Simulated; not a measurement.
# V_Cl in SrCl2 (Fm-3m), charge 0, part 2 of 2

Aim: the structure, spin and electronic states of V_Cl in SrCl2 (Fm-3m) with charge 0. The model is a cell of 48 host atoms with 1 Cl taken out.

Plane-wave PAW DFT, r2SCAN; relaxation and single points of a defect supercell.

So far: The structure; Relaxing the atoms, r2SCAN.

**3. Levels and charges at this geometry**

Level of this step: plane-wave PAW DFT, r2SCAN; single point of a neutral defect supercell on the structure relaxed with r2SCAN.

This run also reports how far each state near the gap is spread, and the spin density at the nuclei.

q0_M1.point/input.yaml reads:

```yaml
crystal:
  checkpoint: "../q0_M1.relax_smeared.run"
  host: checkpoint
basis:
  ecutwfc: 500
  xc_grid: 2
hamiltonian:
  xc: r2scan
kpoints:
  mp_grid: { grid: [1, 1, 1] }
magnetization:
  spin_polarized: true
  initial_magnetization: 1
  spin_locking: { lock_magnetization: hard }
scf:
  occupations: { method: fermi_dirac, width: 0.01 }
  max_iter: 80
output:
  forces: true
  eigenvalues: true
  charged_corrections:
    epsilon: 3.02
    static_epsilon: 7.8
    defect_position: [0.5, 0.5, 0.25]
  eigenstates: { localisation: true }
  populations: true
  efg: {}
  band_densities: [{ bands: [v1, v1] }, { bands: [c1, c1] }]
  write_density: true
  write_potential: true
  volumetric_format: npy
checkpoint:
  read: "../q0_M1.relax_smeared.run"
  write: "../q0_M1.point.run"
  compress: false
  write_wavefunctions: false
  write_every: 100000
```

Launch:

```sh
$ dft run input.yaml --threads 4 --pin off --max-ram 7536MiB --backend cpu --events-out ev --progress --plain --runs-dir out
```

Numbers of over 12 decimals in the logs are rounded to 6 here.

Output:

```text
[...]
crystal.checkpoint: the structure is that of <dir>, a `relax` run, at its step 4: its result, under r2scan at a charge of 0 e; 47 atoms read, 0 with a starting moment; crystal.structure_sha256 for this input is
Sr: output.efg is read without spin–orbit coupling, which moves field gradients at and beside such atoms by some per cent and up to a factor of two; PAW files take it under magnetization.noncollinear and magnetization.spin_orbit
[...]
Crystal: 47 atoms, lattice volume = 1368.742 Å³
Basis set: ecut = 500 eV, 34881 PW (Γ), exchange–correlation on 180×180×180 points (8 copies of the dense FFT grid, shifted against one another)
Bands: 236, of which v1, the nominal top of the filled ones, is band 189 counted from 1 (188 counted from 0)
Symmetry: 1 space group operations
[...]
k-points: 1
[...]
Stability of the state it starts from, as read at its close in the collinear treatment: not read, because the mixer in use, unlike msr1, does not test its closes by its own steps (another_mixer); its run was given moments
Starting moments: Σ|m| = 1 μB on 47 of 47 sites; this step starts from the density that it was given
[...]
SCF iter   1: F=—  HF=-90602.992001 eV  |F-HF|=—  |Δ(HF+E_count)|=         —  Δρ=8.13e-7 (↑8.13e-7 ↓8.11e-7)  dr2=4.71e-8  dr2_τ=5.07e-10  dr2_m=4.09e-12  M=1.000 μB ∫|m|=1.038 μB  β_m=1.20  ethr=3.96e-11  ⟨swp⟩=4.5  Hψ=1194  notcnv=0
[...]
SCF iter   2: F=-90602.992001 eV  HF=-90602.992001 eV  |F-HF|=3.34e-8  |Δ(HF+E_count)|=   1.90e-8  Δρ=6.28e-7 (↑6.28e-7 ↓6.27e-7)  dr2=3.14e-8  dr2_τ=2.89e-10  dr2_m=4.07e-13  M=1.000 μB ∫|m|=1.038 μB  ethr=1.25e-11  ⟨swp⟩=8.0  Hψ=2474  notcnv=0
SCF 1 converged in 2 iterations: F = -90602.992001 eV  dr2 = 3.14e-8
[...]
this state was not tested for a lower state beside it, because the mixer in use, unlike msr1, does not test its closes by its own steps (another_mixer; see scf.mixing.algorithm and scf.lower_state_search)
SCF converged after 2 iterations
Magnetization: 1.0000 μB (189.0000 up, 188.0000 down)
Absolute magnetization: 1.0371 μB (∫|ρ↑−ρ↓|, with the PAW one-centre terms)
[...]
Per-site moments (μB) at R_I (Å): [(0.000839666, 1.246573), (0.000855566, 1.245884), (0.000843857, 1.246533), [... 44 left out ...]
Free energy (F): -90602.992001 eV
[...]
Internal energy: -90602.992001 eV  (E = F + TS)
E sigma→0 (E₀):  -90602.992001 eV
Fermi energy:    7.364105 (↑ 7.665087, ↓ 5.186821) eV
[...]
--- Forces (eV/Å), atoms counted from 1 ---
  atom   1  Sr     0.00090488     0.00131530    -0.00040391
  atom   2  Sr    -0.00015510    -0.00461645    -0.00393765
  [... 4 atoms left out ...]
  atom   7  Sr    -0.00049039     0.00349989    -0.00014910
  [... 2 atoms left out ...]
  atom  10  Sr     0.00071416    -0.00171011    -0.00248345
  atom  11  Sr    -0.00500561    -0.00256408     0.00151625
  [... 4 atoms left out ...]
  atom  16  Sr     0.00149457    -0.00102059    -0.00118829
  [... 20 atoms left out ...]
  atom  37  Cl    -0.00202141    -0.00363744    -0.00341560
  atom  38  Cl    -0.00037058     0.00080201     0.00105999
  [... 2 atoms left out ...]
  atom  41  Cl     0.00314936     0.00036431     0.00302832
  [... 1 atom left out ...]
  atom  43  Cl     0.00200116    -0.00253311    -0.00188455
  [... 2 atoms left out ...]
  atom  46  Cl    -0.00086367     0.00395853     0.00321142
  atom  47  Cl    -0.00227835    -0.00342713    -0.00586431
  max |Σ_I F_I| component: 2.77e-4 eV/Å
--- PAW observables at the nuclei: V_zz in 10²¹ V/m², potentials from the cell's mean, atoms counted from 1 ---
  [... 12 lines on atoms farther from the defect left out ...]
  atom   7  Sr V_zz =    +2.159373   η = 0.0131   by run symmetry: allowed
            electrostatic potential = -5504.620568 V   contact ρ = 400755.562861 e/Å³   contact ρ_s (e/Å³): all electrons +1.179076, valence +1.137564
  [... 4 lines on atoms farther from the defect left out ...]
  atom  10  Sr V_zz =    +2.156325   η = 0.0125   by run symmetry: allowed
[...]
atom  11  Sr V_zz =    +2.146444   η = 0.0136   by run symmetry: allowed
[...]
atom  16  Sr V_zz =    +2.139111   η = 0.0118   by run symmetry: allowed
[...]
atom  37  Cl V_zz =    +1.147131   η = 0.0263   by run symmetry: allowed
[...]
atom  38  Cl V_zz =    +1.155914   η = 0.0435   by run symmetry: allowed
[...]
atom  41  Cl V_zz =    +1.147841   η = 0.0432   by run symmetry: allowed
[...]
atom  43  Cl V_zz =    +1.156624   η = 0.0274   by run symmetry: allowed
[...]
atom  46  Cl V_zz =    +1.151573   η = 0.0285   by run symmetry: allowed
[...]
atom  47  Cl V_zz =    +1.145003   η = 0.0482   by run symmetry: allowed
[...]
--- Band table (eV) ---
[...]
--- Löwdin populations: 47 sites ---
  site symbol       q [e]    m [muB]
     0     Sr      8.3400     0.0014
     1     Sr      8.3400     0.0014
  [... 4 atoms left out ...]
     6     Sr      8.4291     0.1168
  [... 2 atoms left out ...]
     9     Sr      8.4288     0.1164
    10     Sr      8.4313     0.1195
  [... 4 atoms left out ...]
    15     Sr      8.4295     0.1172
  [... 20 atoms left out ...]
    36     Cl      7.7443     0.0087
    37     Cl      7.7443     0.0088
  [... 2 atoms left out ...]
    40     Cl      7.7443     0.0088
  [... 1 atom left out ...]
    42     Cl      7.7443     0.0088
  [... 2 atoms left out ...]
    45     Cl      7.7443     0.0087
    46     Cl      7.7442     0.0088
  spilling = 0.008223 (of n_electrons = 377.000000)
--- Band densities, each state counted as filled ---
  window                                       electrons  max residual (eV)  cut levels
  bands: [v1, v1]                    1.000000 + 1.000000             9.9e-5           0
  bands: [c1, c1]                    1.000000 + 1.000000             1.1e-4           2
```

Elapsed: 20 s, on 4 threads of Intel Xeon Platinum 8488C (Sapphire Rapids), shared host; peak memory 3 GiB; 76 s of CPU time.

States next to the filling edge at the first k-point, on the run's own zero (eigenstates.tsv). The participation number counts the atoms that a state is spread over, of 47; bands count from 0.

```csv
spin,band,energy (eV),occupation,participation,largest share on,share
down,182,2.250,1.00,16.2,Cl20,0.10
down,183,2.252,1.00,15.8,Cl23,0.10
down,184,2.254,1.00,13.2,Cl42,0.12
down,185,2.481,1.00,30.8,Cl39,0.04
down,186,2.481,1.00,31.1,Cl36,0.04
down,187,2.481,1.00,30.9,Cl36,0.04
down,188,7.881,0.00,16.7,Sr11,0.10
down,189,8.517,0.00,42.9,Sr1,0.04
down,190,8.517,0.00,43.2,Sr11,0.04
down,191,8.518,0.00,42.5,Sr13,0.03
down,192,8.802,0.00,39.4,Sr11,0.05
up,183,2.248,1.00,16.3,Cl21,0.10
up,184,2.252,1.00,13.2,Cl42,0.12
up,185,2.478,1.00,30.7,Cl39,0.04
up,186,2.478,1.00,31.0,Cl36,0.04
up,187,2.479,1.00,30.9,Cl36,0.04
up,188,6.847,1.00,9.8,Sr11,0.15
up,189,8.493,0.00,42.2,Sr11,0.04
up,190,8.494,0.00,42.5,Sr11,0.04
up,191,8.496,0.00,41.9,Sr7,0.04
up,192,8.651,0.00,45.8,Cl33,0.03
up,193,9.098,0.00,26.6,Sr11,0.07
```

Under r2SCAN at the zone centre alone, the highest filled state is spin up, spread over 10 of 47 atoms, and the lowest empty one, 1.03 eV above it, is spin down, spread over 17 of 47 atoms.

Löwdin populations of the atoms near the centre, and their excess over far atoms of the same element, which can also hold differences between inequivalent host sites (the log counts sites from 0):

```csv
atom,distance from the centre (Å),electrons,excess
Sr11,3.02,8.431,0.091
Sr16,3.02,8.429,0.089
Sr10,3.02,8.429,0.089
Sr7,3.04,8.429,0.089
Cl46,3.43,7.744,0.000
Cl37,3.44,7.744,0.000
Cl41,3.44,7.744,0.000
Cl43,3.44,7.744,0.000
```

The atoms' spheres hold 0.19 of the 1 μB, none over 0.03 μB.

Contact couplings A = (2/3) μ0 ge μB gN μN ρs / (2S h), for each element's most abundant magnetic isotope:

```csv
atom,isotope,distance from the centre (Å),contact spin density (e/Å³),A (MHz)
Sr11,87Sr,3.02,1.22,-35.3
Sr16,87Sr,3.02,1.18,-34.1
Sr7,87Sr,3.04,1.18,-34.0
Sr10,87Sr,3.02,1.17,-33.7
Cl38,35Cl,3.45,0.468,30.4
Cl47,35Cl,3.45,0.468,30.4
Cl41,35Cl,3.44,0.468,30.4
Cl46,35Cl,3.43,0.467,30.3
Cl43,35Cl,3.44,0.466,30.3
Cl37,35Cl,3.44,0.465,30.2
```

Spin density in the ac plane at fractional y = 0.500, through the centre, with atoms of Sr and Cl within 0.45 Å of it.

Ten even steps from '0' (-0.08 × 1e-2 e/Å³) to '9' (3.89 × 1e-2 e/Å³), each cell a mean:
```
0000000100100000011000000000000000
0000001000000000331000000000000000
0000000000000000110000000000000000
0000000000000000000000000000000000
0000000000000000000000000000000000
0000000000000000000000000000000000
0000000000000000000000000000000000
0000000000000000000000000000000000
0000000000000000000000000000000000
0000000000000000000000000000000000
0000000000000000000000000001100000
0000000000000000000000001000000000
0000000000000000000000012100000000
0000000000000001111110001100000000
0000000000000012333321000000000000
0000000000001234566653210000000000
0000001001002467888864210000000000
0000013201025689999864210000000000
0000012010035789999753210000000000
0000000010124578887532100000000000
0000000000012356775321000000000000
0000000000000134442100000000000000
0000000012100011100000000000000000
0000000001210001111000000000000000
```
Columns run along a (12.1 Å), rows up along c (12.1 Å). Atoms in or near the plane, at fractional coordinates: Sr at (0.00, 0.50), Sr at (0.25, 0.25), Sr at (0.50, 0.00), Sr at (0.75, 0.75), Cl at (0.00, 0.75), Cl at (0.25, 0.50), Cl at (0.75, 0.00), Cl at (0.00, 0.25), Cl at (0.25, 0.00), Cl at (0.50, 0.75), Cl at (0.74, 0.50).

Electrostatic potential energy in the ac plane at fractional y = 0.500, through the centre, with atoms of Sr and Cl within 0.45 Å of it. With pseudopotentials it is smooth inside the atoms' cores, unlike the true potential.

Ten even steps from '0' (-75 eV) to '9' (10 eV), each cell a mean:
```
9999997434799872002799974347999999
9999999878999986568999987789999999
9999999999999998999999999999999999
9999999999999999999999999888899999
5689999999999999756899986324789997
2479999999999996334799861002799963
3689999999999985335899840015899853
8999999999999998789999875578999987
9999999999999999999999998999999999
8889999999999999999999999999999998
2368999865799999999999998667999975
0048997433589999999999974335899730
0279997434799999999999963347998710
6899998778999999999999987789999865
9999999999999999999999999999999988
9999999988889999999999999999999999
5689998632478999999999999999999997
2479986100178999999999999999999963
3689984001589999999999999999999853
8999987557899999999999999999999987
9999999899999999999999999999999999
9999999999999999888899999999999999
9999999865689997422689998657899999
9999998433589983000589984335899999
```
Columns run along a (12.1 Å; values clipped at the 3rd and 97th percentile), rows up along c (12.1 Å). Atoms in or near the plane, at fractional coordinates: Sr at (0.00, 0.50), Sr at (0.25, 0.25), Sr at (0.50, 0.00), Sr at (0.75, 0.75), Cl at (0.00, 0.75), Cl at (0.25, 0.50), Cl at (0.75, 0.00), Cl at (0.00, 0.25), Cl at (0.25, 0.00), Cl at (0.50, 0.75), Cl at (0.74, 0.50).

Valence density in the ac plane at fractional y = 0.500, through the centre, with atoms of Sr and Cl within 0.45 Å of it. It is the smooth field of the valence electrons, not physical close to the nuclei.

Values in e/Å³, 13 rows by 16 columns, each cell a mean:
```
0.0 0.0 0.3 1.2 1.0 0.3 0.3 1.8 1.5 0.2 0.4 1.3 1.1 0.2 0.0 0.0
0.1 0.1 0.1 0.1 0.1 0.0 0.1 0.2 0.2 0.1 0.1 0.2 0.2 0.1 0.0 0.1
1.2 0.5 0.1 0.0 0.0 0.0 0.1 0.8 1.2 0.6 0.1 1.1 1.8 0.6 0.2 0.9
1.2 0.4 0.0 0.0 0.0 0.0 0.4 1.3 1.2 0.4 0.4 2.1 1.9 0.4 0.4 1.4
0.3 0.1 0.0 0.0 0.1 0.1 0.1 0.4 0.2 0.0 0.1 0.4 0.3 0.1 0.1 0.4
1.3 0.4 0.1 0.5 1.0 0.4 0.1 0.0 0.0 0.0 0.1 0.6 0.9 0.4 0.1 0.6
2.2 0.5 0.4 1.4 1.2 0.5 0.0 0.0 0.0 0.0 0.4 1.3 1.3 0.5 0.4 2.2
0.5 0.1 0.2 0.7 0.5 0.1 0.0 0.0 0.0 0.0 0.3 0.8 0.5 0.1 0.2 0.8
0.7 0.3 0.1 0.3 0.8 0.3 0.0 0.0 0.0 0.0 0.0 0.0 0.0 0.0 0.0 0.3
1.3 0.6 0.3 1.9 2.3 0.7 0.0 0.0 0.0 0.0 0.0 0.0 0.0 0.0 0.3 1.2
0.8 0.1 0.3 1.3 1.0 0.1 0.0 0.0 0.0 0.0 0.0 0.0 0.0 0.0 0.3 1.0
0.0 0.0 0.0 0.2 0.4 0.2 0.1 0.1 0.3 0.1 0.0 0.1 0.3 0.2 0.1 0.1
0.0 0.0 0.2 1.1 1.3 0.7 0.2 1.6 2.2 0.7 0.2 1.1 1.3 0.6 0.0 0.0
```
Columns run along a (12.1 Å), rows up along c (12.1 Å). Atoms in or near the plane, at fractional coordinates: Sr at (0.00, 0.50), Sr at (0.25, 0.25), Sr at (0.50, 0.00), Sr at (0.75, 0.75), Cl at (0.00, 0.75), Cl at (0.25, 0.50), Cl at (0.75, 0.00), Cl at (0.00, 0.25), Cl at (0.25, 0.00), Cl at (0.50, 0.75), Cl at (0.74, 0.50).

From the caveats of place-levels on the r2SCAN run of this state at the zone centre alone, each cut to its opening words:

- charge 0 (1 μB): its only k-point is the zone centre, where a defect's energies can be off by tenths of an eV or more
- charge 0 (1 μB): flagged: stability check not made

**4. Outcome**

```
charge                                                                 : 0
total moment                                                           : 1.00 μB, locked in the input
energy gained in the first finished relaxation of this state as set up : 0.21 eV, from the randomly displaced start
largest displacement from the ideal sites                              : 0.06 Å
atoms nearest to the centre                                            : Sr 3.02, Sr 3.02, Sr 3.02, Sr 3.04, Cl 3.43, Cl 3.44, Cl 3.44, Cl 3.44, Cl 3.45, Cl 3.45 Å
highest filled state at the first k-point                              : spin up, spread over 10 of 47 atoms
lowest empty state at the first k-point                                : 1.03 eV above it, spin down, spread over 17 of 47 atoms
largest contact hyperfine coupling                                     : -35 MHz (87Sr, Sr11)
```

**Reading.** At charge 0 the cell relaxes by 0.21 eV from its start (a figure that depends in part on that start) in its first finished relaxation; after the last one (r2SCAN) atoms stand up to 0.06 Å from the ideal sites; at the first k-point the highest filled state is spread over 10 of 47 atoms and the lowest empty one lies 1.03 eV above it. place-levels (r2SCAN) holds charge 0 at 1 μB. The energy fell by 0.206 eV from the randomly displaced start; against the sites as typed, Cl37 ends farthest off, by 0.06 Å, once the mean shift is taken out. Limits: sampling at the zone centre alone can move energies of charged and open-shell states by tenths of an eV or more in cells of this size; r2SCAN makes the gap too small and tends to spread out bound carriers.

[Logs are printed without paths, hosts, clocks, repeated set-up lines and the standing remarks that a program may print on its own settings, such as how far it seeks lower states.]

[Hosts, paths, dates, database ids (printed as entryN), source tags and the programs' standing remarks are cut or masked in the printed files.]

[A defect's name tells the site on which it was built; relaxed atoms can leave that site.]

[For some hosts the program warned that the k-mesh of the response run may be too coarse for force constants and the static dielectric constant; such warnings are not shown here.]
